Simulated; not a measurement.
## Bands by layer and vacuum level of bilayer T-MnCl2

How far below the vacuum do the levels of bilayer T-MnCl2 lie, and where along the normal do they sit?

Method: DFT, r2SCAN, plane-wave PAW, default files, scalar-relativistic.

Most raw output is cut from this account.

The database entry behind the starting cell has ideal inner coordinates that were not refined, so it need not match the best structure at ambient conditions.

## Step 1: The starting structure

The structure is trigonal, space group R-3m (No. 166). Conventional cell: a = 3.686 Å, b = 3.686 Å, c = 17.470 Å, α = 90.00°, β = 90.00°, γ = 120.00°. Mn has 6 Cl at 2.58 Å nearest. Nearest to Cl lie 3 Mn at 2.58 Å. Farther neighbours and most contacts between anions are not listed.

## Step 2: The crystal that the slab is cut from

The crystal itself, as given and without relaxation, is the reference for what the surface changes.

input.yaml

```yaml
crystal:
  lattice:
    - [1.843, 1.0640565461, 5.8233333333]
    - [-1.843, 1.0640565461, 5.8233333333]
    - [0.0, -2.1281130922, 5.8233333333]
  atoms:
    - { symbol: Mn, position: [0.0, 0.0, 0.0], spin: 4.0 }
    - { symbol: Cl, position: [0.75, 0.75, 0.75] }
    - { symbol: Cl, position: [0.25, 0.25, 0.25] }
magnetization:
  spin_polarized: true
kpoints:
  mp_grid: { grid: [10, 10, 10] }
scf:
  occupations: { method: fermi_dirac, width: 0.02 }
  n_extra_bands: 12
hamiltonian:
  xc: r2scan
  pseudopotentials: { kind: paw }
output:
  forces: true
  stress: true
  efg: { contact_densities: true }
  dos:
    projected: true
    de: 0.05
    e_range: [-30, 12]
    nscf_kmesh: { grid: [12, 12, 12] }
```

On the command line:

```bash
> dft run input.yaml --threads 4 --pin off --max-ram 12288MiB --backend cpu --events-out ev --progress --plain --runs-dir out
```

Elapsed: 15 s, on 4 threads of Intel Xeon 6975P-C (Granite Rapids), shared host; peak memory 0.93 GiB; 56 s of CPU time.

Numbers from this step:

```
free energy                                    : -6075.8368 eV
Fermi energy                                   : 5.669 eV
magnetization                                  : 5.000 μB
absolute magnetization                         : 5.001 μB
site moments                                   : 4.495, 0.09518, 0.09518 μB
symmetry operations                            : 12
pressure                                       : -1.583 GPa
gap on the k-mesh                              : 2.865 eV
zero of energy                                 : valence-band maximum
share of occupied states in no projected shell : 0.0065 of the occupied states in the window
```

The DOS has structure finer than the step of the table below, so its rows give means over 2 eV, whole bins alone (the curve runs from -17.2 to 12.9 eV). Peaks (eV: height): total -14.9: 9.66, -3.7: 7.47, -2.0: 8.33, 4.0: 7.18; Cl 3p -3.7: 4.29, -2.6: 5.02, -1.7: 2.73, -0.2: 2.88; Mn 3d -2.0: 5.12, -1.7: 3.74, 4.0: 6.96, 4.3: 4.45; Mn 4s -15.3: 0.258, -4.5: 0.328, 5.8: 1.02, 7.4: 0.646; Mn 4p* 9.7: 3.27, 10.6: 3.83, 11.2: 3.13, 12.5: 2.48.

* holds the states left over by the projection beside any projected weight of its own. Table of DOS by E, zero at the valence-band maximum; means over each step; values in states/eV/cell:

```tsv
E (eV)	total	Cl 3p	Mn 3d	Mn 4s	Mn 4p*	Cl 3s
-16	0.756	0.00457	0.00427	0.0645	3.7e-4	0.681
-14	1.24	0.00536	0.0206	0.0122	6.0e-4	1.20
-12	0	0	0	0	0	0
-10	0	0	0	0	0	0
-8	0	0	0	0	0	0
-6	0.0168	0.0120	0.00215	0.00247	7.3e-5	1.2e-4
-4	3.29	2.40	0.692	0.140	0.0321	0.0335
-2	4.19	2.67	1.45	0.0188	0.0344	0.0116
0	1.000	0.513	0.474	3.4e-4	0.00615	0.00600
2	0.0267	6.7e-4	0.0237	1.4e-4	0.00220	2.2e-5
4	2.50	0.144	2.25	0.0208	0.0705	0.0137
6	0.749	0.118	0.00221	0.394	0.204	0.0310
8	1.71	0.0754	0.00999	0.241	1.37	0.0135
10	2.83	0.0268	0.0290	0.0357	2.74	0.00138
```

The spectra weight each projected shell by its atomic cross section (Dirac–Hartree–Slater) and angular factor, for unpolarised light with the analyser at 45° from the beam. Broadening, on top of any smearing of the DOS itself: a Gaussian of 0.6 eV and a Lorentzian of 0.1 eV plus 0 times the binding energy (full widths), Fermi edge at 300 K. Curves are cut 10 eV under the photon energy, above any shell that the free atom's threshold puts out of reach, or at the lower edge of the window: 11.2 eV at 21.2 eV, 17.2 eV at 100 eV, 17.2 eV at 150 eV, 17.2 eV at 1486.7 eV and 17.2 eV at 9251.7 eV. Dipole terms alone, which is rough above 3 keV; no background, satellites or final-state effects.

Share of each shell in the spectrum's area (%), by photon energy:

```tsv
shell	21.2 eV	100 eV	150 eV	1486.7 eV	9251.7 eV
Mn 4s	0.0	0.2	0.2	1.2	3.4
Mn 3d	20.7	65.3	58.8	15.4	1.6
Cl 3s	0.0	7.6	9.1	41.5	78.0
Cl 3p	79.3	26.9	31.9	41.8	16.9
```

This run is spin-polarised, with a net moment of 5.00 μB a cell.

## Step 3: Relaxing the atoms

System of this step: MnCl2. The cell holds 6 atoms: 4 Cl and 2 Mn. Cell: a = 3.686 Å, b = 3.686 Å, c = 23.735 Å, α = 90.0°, β = 90.0°, γ = 120.0°. It derives from MnCl2. How the cell was made: sheets cut from a layered crystal; 2 sheets. Regions: L1, 1 atom (1 Cl); L2, 1 atom (1 Mn); L3, 1 atom (1 Cl); rest, 3 atoms (2 Cl and 1 Mn). Vacuum lies along c.

The cut or typed positions aren't at rest, and spectra shift with geometry, so the relaxation comes first. A dispersion term is on, which sets the spacing of the sheets.

input.yaml

```yaml
crystal:
  lattice:
    - [3.686, 0.0, 0.0]
    - [-1.843, 3.192169638, 0.0]
    - [0.0, 0.0, 23.735]
  atoms:
    - { symbol: Cl, position: [0.0, 0.0, 0.684010954] }
    - { symbol: Mn, position: [0.333333333, 0.666666667, 0.62267397], spin: 4.0 }
    - { symbol: Cl, position: [0.666666667, 0.333333333, 0.561336985] }
    - { symbol: Cl, position: [0.333333333, 0.666666667, 0.438663015] }
    - { symbol: Mn, position: [0.666666667, 0.333333333, 0.37732603], spin: 4.0 }
    - { symbol: Cl, position: [0.0, 0.0, 0.315989046] }
magnetization:
  spin_polarized: true
kpoints:
  mp_grid: { grid: [6, 6, 1] }
scf:
  occupations: { method: fermi_dirac, width: 0.02 }
  n_extra_bands: 8
hamiltonian:
  xc: r2scan
  pseudopotentials: { kind: paw }
  dispersion: d3bj
output:
  forces: true
  write_potential: true
  volumetric_format: []
relax:
  f_tol: 0.03
  max_steps: 45
```

Elapsed: 16 s, on 4 threads; peak memory 1.3 GiB.

The steps of the relaxation:

```tsv
step	energy less that of the first step (eV)	largest force component (eV/Å)
1	0.0000	0.5527
2	-0.0565	0.2711
3	-0.0761	0.0243
4	-0.0761	0.0241
```

Forces are held to the 12 operations that the run works with; a distortion that breaks them can't arise in this run.

The atoms that moved most (Å):

```tsv
atom	dx	dy	dz	length
Cl3	0.000	0.000	0.089	0.089
Cl4	0.000	0.000	-0.089	0.089
Cl1	0.000	0.000	-0.063	0.063
Cl6	0.000	0.000	0.063	0.063
Mn2	0.000	0.000	0.010	0.010
Mn5	0.000	0.000	-0.010	0.010
```

Final coordinates:

```xyz
6
Lattice="3.6860 0.0000 0.0000 -1.8430 3.1922 0.0000 0.0000 0.0000 23.7350" Properties=species:S:1:pos:R:3
Cl    0.0000    0.0000   16.1721
Mn    0.0000    2.1281   14.7891
Cl    1.8430    1.0641   13.4120
Cl    0.0000    2.1281   10.3230
Mn    1.8430    1.0641    8.9459
Cl    0.0000    0.0000    7.5629
```

Numbers from this step:

```yaml
free_energy: -12152.2985 eV
fermi_energy: 0.08026 eV
magnetization: 10.00 μB
absolute_magnetization: 10.00 μB
site_moments: 0.09992, 4.458, 0.1003, 0.1003, 4.458, 0.09992 μB
gap_on_the_k_mesh: 2.846 eV
ionisation_potential_upper_face: 6.845 eV
upper_vacuum_level_less_the_lowest_empty_level_kohn_sham_affinity: 3.999 eV
ionisation_potential_lower_face: 6.845 eV
```

The relaxation ends 13 meV an atom lower, with a largest force component of 0.024 eV/Å.

## Step 4: Layer-resolved bands, DOS and potential

The main run: bands along the zone's path, each state's share in the top and middle regions, the DOS and the planar potential.

input.yaml

```yaml
crystal:
  lattice:
    - [3.6859999998, 0.0, 0.0]
    - [-1.8429999999, 3.1921696382, 0.0]
    - [0.0, 0.0, 23.735]
  atoms:
    - { symbol: Cl, position: [0.0, 0.0, 0.6813614288] }
    - { symbol: Mn, position: [0.3333333333, 0.6666666667, 0.6230921631], spin: 4.0 }
    - { symbol: Cl, position: [0.6666666667, 0.3333333333, 0.5650726178] }
    - { symbol: Cl, position: [0.3333333333, 0.6666666667, 0.4349273822] }
    - { symbol: Mn, position: [0.6666666667, 0.3333333333, 0.3769078369], spin: 4.0 }
    - { symbol: Cl, position: [0.0, 0.0, 0.3186385712] }
magnetization:
  spin_polarized: true
kpoints:
  mp_grid: { grid: [12, 12, 1] }
scf:
  occupations: { method: fermi_dirac, width: 0.02 }
  n_extra_bands: 9
hamiltonian:
  xc: r2scan
  pseudopotentials: { kind: paw }
output:
  forces: true
  write_potential: true
  volumetric_format: []
  efg: { contact_densities: true }
  dos:
    projected: true
    de: 0.05
    e_range: [-30, 12]
    method: { smearing: { sigma: 0.12, scheme: gaussian } }
  eigenstates:
    kpoints:
      - [0.33333333, 0.33333333, 0.0]
      - [0.31666667, 0.31666667, 0.0]
      - [0.3, 0.3, 0.0]
      - [0.28333333, 0.28333333, 0.0]
      - [0.26666667, 0.26666667, 0.0]
      - [0.25, 0.25, 0.0]
      # [... 40 more points ...]
      - [0.36666667, 0.26666667, 0.0]
      - [0.35, 0.3, 0.0]
    e_range: [-8.0, 6.0]
    unfold:
      supercell_matrix: [[1, 0, 0], [0, 1, 0], [0, 0, 1]]
      layers:
        axis: 3
        edges: [0.150112, 0.405918, 0.41272, 0.58728, 0.594082, 0.849888]
```

Elapsed: 20 s, on 4 threads; peak memory 1.5 GiB.

This step gave:

- free energy: -12151.7366 eV
- Fermi energy: 0.08195 eV
- share of occupied states in no projected shell: 0.0064 of the occupied states in the window

A(k,E), total, spin up over k along the path and E. Zero: valence-band maximum.

Ten even steps from '0' (0.0 eV⁻¹) to '9' (11.6 eV⁻¹), each cell a mean:
```
222222210021112100000000001222
000000011000100012112211121000
000000000111111100000000000000
000000000011111000000000000000
000000000000000000000000000000
000000000000000000000000000000
000000000000000000000000000000
000000000000000000000000000000
000000000000000000000000000000
000000000000000000000000000000
000000000000000000000000000000
333333344444444443334444444433
111111111000000011111000000111
111222333321112233211000000111
666555566678987666656666676666
000122212466566432333322211000
333211234200000232223344443333
555565431101110113444444456655
444434455554445554433333322344
333333222222222222233211112333
000000000000000000000122211000
000000000000000000000000000000
```
Columns: k along the path (Å⁻¹) from 0 to 2.69; rows upwards: E (eV) from -6.28 to 6.51.

A(k,E), total, spin dn over k along the path and E. Zero: valence-band maximum.

Values in eV⁻¹, 12 rows by 16 columns, each cell a mean:
```
0.1 0.1 0.1 0.1 0.6 1.7 1.7 1.7 1.3 0.2 0.1 0.2 0.3 0.2 0.1 0.1
2.4 2.3 1.8 1.1 0.7 1.1 2.1 1.5 0.9 1.0 1.8 2.8 3.2 2.9 2.5 2.4
6.2 6.2 6.4 6.8 6.6 5.8 5.0 5.4 6.2 6.2 5.3 4.3 4.1 4.3 5.2 6.2
0.4 0.5 0.8 1.2 1.7 2.2 2.6 2.4 1.9 1.8 1.8 1.8 1.9 1.8 1.2 0.4
0.1 0.1 0.1 0.1 0.1 0.1 0.1 0.1 0.1 0.1 0.1 0.1 0.1 0.1 0.1 0.1
0.0 0.0 0.0 0.1 0.1 0.1 0.1 0.1 0.1 0.1 0.1 0.1 0.1 0.0 0.0 0.0
0.1 0.1 0.1 0.1 0.1 0.1 0.1 0.1 0.1 0.1 0.1 0.1 0.1 0.1 0.1 0.1
0.2 0.2 0.5 1.3 1.9 3.0 4.1 3.6 2.4 1.5 0.8 0.3 0.2 0.2 0.2 0.2
4.0 4.8 4.9 4.8 5.2 5.2 4.6 5.0 5.1 5.2 5.5 6.4 6.7 6.2 4.8 4.0
4.8 3.9 3.9 3.9 2.9 1.6 1.1 1.3 2.4 3.2 2.9 1.8 1.3 2.0 3.6 4.8
1.8 2.0 1.6 0.8 0.8 1.0 1.0 1.0 0.9 0.8 1.7 2.4 2.6 2.5 2.2 1.9
0.1 0.1 0.1 0.1 0.1 0.1 0.1 0.1 0.1 0.1 0.1 0.1 0.1 0.1 0.1 0.1
```
Columns: k along the path (Å⁻¹) from 0 to 2.69; rows upwards: E (eV) from -6.28 to 6.51.

A(k,E), top over k along the path and E. Zero: valence-band maximum.

Ten even steps from '_' (0.04 eV⁻¹) to '@' (6.15 eV⁻¹), each cell a mean:
```
..............____..::......::..______________________......
______________....__..........__....................________
__________________..............____________......__________
========------------==========--::----======================
======--------------::......::::--==========================
::::----============++++++++++====--::....________..::::::::
______________________________________..............________
____________________________________________________________
____________________________________________________________
____________________________________________________________
____________________________________________________________
::::::::::::::::----------------::::::::----------------::::
..................______________........________________....
..........::::::::::::......::::::::::....____________......
++++++++**++++**####%%@@@@@@%%######********************++++
------------------++**********++==--====++++******====------
------------======--::......::----------======--======------
++++++++++++==--::..............::--====----------==++++++++
++++++====================================------------==++++
::::::::::............................::::::......::::::::::
____________________________________________........________
____________________________________________________________
```
Columns: k along the path (Å⁻¹) from 0 to 2.69; rows upwards: E (eV) from -6.28 to 6.51.

A(k,E), middle over k along the path and E. Zero: valence-band maximum.

Ten even steps from '_' (0.02 eV⁻¹) to '@' (6.14 eV⁻¹), each cell a mean:
```
..............____..::......::..______________________......
________________..____........____..........____....________
______________________________..____________________________
____________________..........______________________________
____________________________________________________________
______________________......________________________________
____________________________________________________________
____________________________________________________________
____________________________________________________________
____________________________________________________________
____________________________________________________________
..................::::::::::::::............................
____________________________________________________________
____________........................________________________
........::::--==++**##@@@@@@%%****++==--::....____..........
--------======--====++========++======++++++****++====------
========----========::::..::::--------======++++++++++======
==++++++======--::..____________..------::::::::::--==++====
******++========----------------------======--------==++****
::::::::::::..........................::::::::::::::::::::::
__________________________________________..........________
____________________________________________________________
```
Columns: k along the path (Å⁻¹) from 0 to 2.69; rows upwards: E (eV) from -6.28 to 6.51.

Peaks of A(k,E) at the labelled points: for each region the eleven nearest the zero at most, each over 6 % of that point's highest, and the highest may be left out; weight and spread sum the levels within three half widths or 0.3 eV, so near peaks share levels. Peaks of the spectral function, the first 40 of 99 rows:

```tsv
point	weight on	E (eV)	A (1/eV)	weight near the peak	rms spread of levels (eV)
K	total	-4.48	15.13	8	0.157
K	total	-4.28	11.68	6	0.149
K	total	-3.96	13.78	4	0.064
K	total	-3.52	13.59	6	0.133
K	total	-3.26	13.61	6	0.131
K	total	-2.52	15.31	4	0.028
K	total	-2.1	9.331	2	0
K	total	-1.72	16.3	4	0.007
K	total	-0.4	13.2	4	0.042
K	total	3.58	10.27	6	0.095
K	total	3.76	17.18	6	0.095
K	top	-4.48	5.256	2.395	0.149
K	top	-4.28	3.292	1.811	0.132
K	top	-3.96	4.723	1.192	0.046
K	top	-3.52	5.379	2.065	0.119
K	top	-3.26	3.917	2.059	0.138
K	top	-2.54	4.63	1.228	0.03
K	top	-2.1	4.196	0.926	0
K	top	-1.72	7.394	1.825	0.007
K	top	-0.4	5.269	1.592	0.042
K	top	3.58	4.643	2.769	0.094
K	top	3.76	8.025	2.769	0.094
K	middle	-4.28	4.635	2.156	0.146
K	middle	-4.08	4.182	2.31	0.148
K	middle	-3.92	4.101	1.471	0.082
K	middle	-3.6	3.822	0.824	0.029
K	middle	-3.26	5.337	1.738	0.07
K	middle	-2.52	5.439	1.384	0.02
K	middle	-2.12	0.657	0.084	0
K	middle	-1.72	1.236	0.285	0.006
K	middle	-0.4	2.3	0.716	0.045
K	middle	3.56	0.695	0.328	0.101
K	middle	3.76	0.824	0.328	0.101
Γ	total	-4.48	5.455	2	0.106
Γ	total	-4.1	19.88	5	0.012
Γ	total	-2.78	16.54	5	0.109
Γ	total	-2.5	8.507	10	0.236
Γ	total	-2.28	21.63	10	0.165
Γ	total	-1.98	24.28	16	0.193
Γ	total	-1.84	24.31	12	0.114
```

The DOS has structure finer than the step of the table below, so its rows give means over 1 eV, whole bins alone (the curve runs from -17.8 to 5.65 eV). Peaks (eV: height): total -15.2: 15.5, -4.1: 11.4, -2.9: 12.3, -2.1: 14.2; Cl 3p -4.5: 7.36, -4.1: 8.18, -2.9: 10.7, -0.3: 4.49; Mn 3d -2.1: 8.50, -0.3: 4.40, 3.8: 9.72, 4.3: 7.91; Mn 4s -15.7: 0.502, -4.7: 0.516; Mn 4p* -4.1: 0.113, -3.0: 0.136, 3.2: 0.253, 4.3: 0.303.

* holds the states left over by the projection beside any projected weight of its own. The DOS by E, zero at the valence-band maximum; means over each step; values in states/eV/cell:

```tsv
E (eV)	total	Cl 3p	Mn 3d	Mn 4s	Mn 4p*	Cl 3s
-17	0	0	0	0	0	0
-16	1.27	0.00947	0.00237	0.191	6.3e-4	1.07
-15	6.73	0.0295	0.109	0.136	0.00417	6.44
-14	0	0	0	0	0	0
-13	0	0	0	0	0	0
-12	0	0	0	0	0	0
-11	0	0	0	0	0	0
-10	0	0	0	0	0	0
-9	0	0	0	0	0	0
-8	0	0	0	0	0	0
-7	0	0	0	0	0	0
-6	0.00735	0.00522	9.2e-4	0.00112	3.8e-5	4.6e-5
-5	3.23	2.42	0.409	0.322	0.0252	0.0519
-4	8.52	6.22	1.92	0.214	0.0898	0.0813
-3	8.46	7.13	1.18	0.0336	0.0951	0.0264
-2	9.44	4.54	4.78	0.0430	0.0506	0.0211
-1	0.848	0.345	0.490	0.00106	0.00608	0.00643
0	3.49	1.73	1.72	4.8e-4	0.0215	0.0241
1	0	0	0	0	0	0
2	1.6e-5	0	1.4e-5	0	1.4e-6	0
3	2.30	0.0561	2.09	0.0160	0.131	0.00290
4	6.40	0.390	5.79	0.0246	0.170	0.0255
5	1.63	0.188	1.13	0.193	0.0576	0.0531
```

Sums over each group's atoms; a table of it gives point samples, which can step over narrow peaks. DOS of the group against E, zero at the valence-band maximum; 7 of 10 lines; values in states/eV:

```tsv
E (eV)	other layers: Cl 3p	layer 1: Cl 3p	layer 3: Cl 3p	layer 2: Mn 3d	other layers: Mn 3d	layer 2: Mn 4s	other layers: Mn 4s
-17	0	0	0	0	0	0	0
-16	0.00198	0.00102	9.6e-4	2.3e-4	2.3e-4	0.0617	0.0617
-15	0.0166	0.00796	0.00861	0.0971	0.0971	0.0354	0.0354
-14	0	0	0	0	0	0	0
-13	0	0	0	0	0	0	0
-12	0	0	0	0	0	0	0
-11	0	0	0	0	0	0	0
-10	0	0	0	0	0	0	0
-9	0	0	0	0	0	0	0
-8	0	0	0	0	0	0	0
-7	0	0	0	0	0	0	0
-6	0	0	0	0	0	0	0
-5	0.974	0.444	0.530	0.164	0.164	0.176	0.176
-4	3.54	1.74	1.80	1.26	1.26	0.0889	0.0889
-3	4.16	2.12	2.05	0.609	0.609	0.0182	0.0182
-2	2.39	1.19	1.20	3.50	3.50	0.0354	0.0354
-1	5.2e-4	3.0e-4	2.2e-4	7.3e-4	7.3e-4	1.4e-6	1.4e-6
0	0.776	0.383	0.393	0.696	0.696	1.1e-4	1.1e-4
1	0	0	0	0	0	0	0
2	0	0	0	0	0	0	0
3	0.0294	0.0149	0.0146	1.04	1.04	0.0123	0.0123
4	0.0814	0.0419	0.0395	2.68	2.68	0.0110	0.0110
5	0.0232	0.0113	0.0119	0.0308	0.0308	0.0796	0.0796
```

[end of part 1 of 2]

[Logs are printed without paths, hosts, clocks, repeated set-up lines and the standing remarks that a program may print on its own settings, such as how far it seeks lower states.]

[Hosts, paths, dates, database ids (printed as entryN), source tags and the programs' standing remarks are cut or masked in the printed files.]

[Maps of the electrostatic potential energy from the program leave out the sawtooth potential of an applied field or a dipole correction, so their vacuum need not be flat; work functions include it.]
